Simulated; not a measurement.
In doubt: masses and optical values from hybrid runs of this build are listed as unsure (in some of the runs), which bears on the screening that GW takes from such a start.

H6PbCNCl3 (Pm), computed twice by G0W0.

Symmetry: Pm, No. 6, monoclinic system. The conventional cell has a = 5.753 Å, b = 5.765 Å, c = 5.855 Å, α = 90.00°, β = 90.03°, γ = 90.00°. H has 1 C at 1.09 Å nearest. Nearest to H lie 1 C at 1.09 Å. Nearest to H lie 1 N at 1.04 Å. Nearest to Pb lie 6 Cl at 2.88 to 2.99 Å. Nearest to C lie 3 H at 1.09 Å and 1 N at 1.49 Å. Farther neighbours and most contacts between anions are not listed.

```
H Pb C N Cl
1.0
     5.75283    0.00000    0.00000
     0.00000    5.76467    0.00000
    -0.00260    0.00000    5.85520
H Pb C N Cl
6 1 1 1 3
Direct
  0.87948 0.50000 0.79042
  0.81325 0.34407 0.04739
  0.81325 0.65593 0.04739
  0.22966 0.35432 0.97854
  0.22966 0.64568 0.97854
  0.17096 0.50000 0.21641
  0.47399 0.00000 0.48387
  0.89427 0.50000 0.97685
  0.14493 0.50000 0.04073
  0.42789 0.00000 0.97556
  0.42919 0.50000 0.52004
  0.97183 0.00000 0.43966
```

The cell and positions are those that the Materials Project relaxed with its own functionals (PBE, PBE+U or r2SCAN), kept fixed. Spin-orbit coupling is left out unless a run names it. PAW set soft_2, made with PBE.

The first (start HSE06, 2×2×2 mesh, 414 empty bands, screening to 96 eV; 1 × NVIDIA H100 80GB HBM3 (shared by 6 runs) with 3 threads of AMD EPYC 7R13 (Zen 3), shared host) gave, on its mesh: starting gap 3.37 eV, G0W0 gap 4.37 eV, RPA ε∞ (mean) 3.72, 43 s.

The second gave: starting gap 2.92 eV, G0W0 gap 4.14 eV, RPA ε∞ (mean) 4.19, 26 s.

What was changed in the input? Choose among start, files, mesh, bands and cutoff, frequency model or another key.

Changed: start from HSE06 to r2SCAN and files from default PAW to hard PAW. A jump of this size in the start, with ε∞ moving the other way, marks another functional. Other changes could give like numbers; this is the one that was made.

Limits: not at the basis limit; no spin-orbit coupling; coarse k mesh.

[Paths, hosts, dates, memory and timing lines, banners, echoed tables and standing remarks are left out of the program output.]

[Logs are printed without paths, hosts, clocks, repeated set-up lines and the standing remarks that a program may print on its own settings, such as how far it seeks lower states.]

[Runs of the session that timed out or met a known fault of the program may be left out.]

[Cells called generated may have been cut or substituted from an entry of the Crystallography Open Database or the Materials Project.]

[Hosts, paths, dates, database ids (printed as entryN), source tags and the programs' standing remarks are cut or masked in the printed files.]
